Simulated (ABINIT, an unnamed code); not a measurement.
# A GW run on CsCdF3 (Pm-3m) in ABINIT, with inputs changed, part 2 of 2

What do changed inputs do to GW on CsCdF3 (Pm-3m)?

ABINIT 10.8.3; LDA and many-body steps on it, plane waves. Known limits of the many-body steps: not at the basis limit; d shell near the gap, gap tends to lie low; no spin-orbit coupling; coarse k mesh.

So far. Step 2 (Screening, 2×2×2 mesh, 84 bands, screening to 114.3 eV): Local fields lower ε∞ by 8 %. On a Γ-centred mesh this coarse the value itself is usually too large, while a short band sum pulls it down. Step 3 (Base): The gap on the mesh goes from 3.08 eV to 6.33 eV, a correction of +3.25 eV.

### Step 5. A keyword of another program

Level of this step: G0W0 on LDA, plane waves, norm-conserving pseudopotentials (ABINIT).

run.abi reads:

```
acell 3*1.0 Angstrom
rprim 
  4.486810680000 0.000000000000 0.000000000000
  0.000000000000 4.486810680000 0.000000000000
  0.000000000000 0.000000000000 4.486810680000
ntypat 3
znucl 55 48 9
natom 5
typat 1 2 3 3 3
xred 
  0.000000000000 0.000000000000 0.000000000000
  0.500000000000 0.500000000000 0.500000000000
  0.000000000000 0.500000000000 0.500000000000
  0.500000000000 0.000000000000 0.500000000000
  0.500000000000 0.500000000000 0.000000000000
pp_dirpath "pseudos"
pseudos "Cs.upf, Cd.upf, F.upf"
ecut 47
ngkpt 2 2 2
nshiftk 1
shiftk 0 0 0
kptopt 1
chksymbreak 0
istwfk *1
occopt 1
irdwfk 1
optdriver 4
nband 84
gwcalctyp 0
ecutsigx 47
symsigma 1
nkptgw 2
kptgw 
  0.5000000000 0.5000000000 0.5000000000
  0.0000000000 0.0000000000 0.0000000000
bdgw 
  24 28
  23 28
ecuteps 4.2
irdscr 1
ppmodel 1
ecut_chi 100
indata_prefix "in"
outdata_prefix "out"
tmpdata_prefix "tmp"
```

The run is started by

```bash
> OMP_NUM_THREADS=1 mpirun -n 4 abinit run.abi > log
```

What it wrote:

```text
.Version 10.8.3 of ABINIT. v10.8.2 released Aug 2026.

 Symmetries : space group Pm -3 m (#221); Bravais cP (primitive cubic)
================================================================================
 Values of the parameters that define the memory need of the present run
     intxc =       0    ionmov =       0      iscf =       7    lmnmax =       8
     lnmax =       8     mgfft =      54  mpssoang =       4    mqgrid =    3001
     natom =       5  nloc_mem =       1    nspden =       1   nspinor =       1
    nsppol =       1      nsym =      48    n1xccc =    2501    ntypat =       3
    occopt =       1   xclevel =       1
-    mband =          84        mffmem =           1         mkmem =           1
       mpw =        9448          nfft =      157464          nkpt =           4
================================================================================
  Rough estimation (10% accuracy) of disk space for files :
================================================================================

--------------------------------------------------------------------------------
------------- Echo of variables that govern the present computation ------------
--------------------------------------------------------------------------------
 -outvars: echo values of preprocessed input variables --------
            acell      1.8897261259E+00  1.8897261259E+00  1.8897261259E+00 Bohr

             bdgw          24      28      23      28
      chksymbreak           0
             ecut      4.70000000E+01 Hartree
          ecuteps      4.20000000E+00 Hartree
         ecutsigx      4.70000000E+01 Hartree
          ecutwfn      4.70000000E+01 Hartree
-          fftalg         312
           irdscr           1
           irdwfk           1

[...]
nkptgw           2
           npweps         251
          npwsigx        9435
           npwwfn        9435
             nsym          48
           ntypat           3
              occ      2.000000  2.000000  2.000000  2.000000  2.000000  2.000000
                       2.000000  2.000000  2.000000  2.000000  2.000000  2.000000
                       2.000000  2.000000  2.000000  2.000000  2.000000  2.000000
                       2.000000  2.000000  2.000000  2.000000  2.000000  2.000000
[...]
0.000000  0.000000  0.000000  0.000000  0.000000  0.000000
                       0.000000  0.000000  0.000000  0.000000  0.000000  0.000000
        optdriver           4
            rprim      4.4868106800E+00  0.0000000000E+00  0.0000000000E+00
[...]
spgroup         221

             xred      0.0000000000E+00  0.0000000000E+00  0.0000000000E+00
[...]
5.0000000000E-01  0.0000000000E+00  5.0000000000E-01
                       5.0000000000E-01  5.0000000000E-01  0.0000000000E+00
            znucl       55.00000   48.00000    9.00000

================================================================================

 chkinp: Checking input parameters for consistency.

--- !ERROR
message: |
    Found token: `ECUT_CHI` in the input file.
    This name is not one of the registered input variable names (see
    Action: check your input file. Perhaps you mistyped the input variable,
    or specified "img", although this was not permitted for this input variable.

--- !ERROR
message: |
    Found token: `ECUT_CHI` in the input file.
    This name is not one of the registered input variable names (see
    Action: check your input file. Perhaps you mistyped the input variable,
    or specified "img", although this was not permitted for this input variable.

--- from the log ---
Found token: `ECUT_CHI` in the input file.
    This name is not one of the registered input variable names (see
    Action: check your input file. Perhaps you mistyped the input variable,
    or specified "img", although this was not permitted for this input variable.
```

The run stopped with an error.

The program's words: Found token: `ECUT_CHI` in the input file. This name is not one of the registered input variable names (see Action: check your input file. Perhaps you mistyped the input variable, or specified "img", although this was not permitted for this input variable.

The fault put into this input: a keyword of another program.

### Step 6. Side by side

```csv
run,mesh,bands,screening cutoff (eV),DFT gap (eV),gap on the mesh (eV),direct (eV),ε∞ used
base,2×2×2,84,114.3,3.083,6.335,7.631,2.70
fewer bands in the self-energy,2×2×2,35,114.3,3.083,6.669,7.916,2.70
```

### Step 7. Outcome

| Property | Result |
| --- | --- |
| base | 6.335 eV |
| fewer bands in the self-energy | 6.669 eV |
| known limits | not at the basis limit; d shell near the gap, gap tends to lie low; no spin-orbit coupling; coarse k mesh |

In words: Fewer bands in the self-energy: +0.334 eV against base (keys changed: nband). Bands and cutoff are finite, so the gap is not at the basis limit. The miss can reach some tenths of an eV and take either sign; the mesh is an error of its own. In the G0W0 runs levels were corrected at 2 k points alone, so a gap called «on the mesh» is the least over those, and an edge elsewhere would be missed. The 2×2×2 mesh is coarse for this cell, which bears on the long-range parts of exchange and screening. This is the ideal cubic cell; many perovskites, halides above all, are cubic only on average, and local tilts or off-centring can widen the gap. A d shell, filled or nearly so, lies near the gap. One-shot GW converges very slowly in bands there, not always from below, and on a semilocal start the gap tends to come out low; starts rich in exact exchange can overshoot instead. The many-body steps are scalar-relativistic: spin-orbit coupling is not in them.

[Paths, hosts, dates, memory and timing lines, banners, echoed tables and standing remarks are left out of the program output.]

[Logs are printed without paths, hosts, clocks, repeated set-up lines and the standing remarks that a program may print on its own settings, such as how far it seeks lower states.]

[Runs of the session that timed out or met a known fault of the program may be left out.]

[Hosts, paths, dates, database ids (printed as entryN), source tags and the programs' standing remarks are cut or masked in the printed files.]

[G0W0 gaps are taken among the corrected bands and points alone; a level outside them can change the order at an edge.]

[Where the unnamed code stands beside ABINIT at settings called matched, ABINIT's density can come from a denser mesh and the files from another edition; pairs whose starting gaps differed by over 0.03 eV were left out, so agreement reads better than it is.]
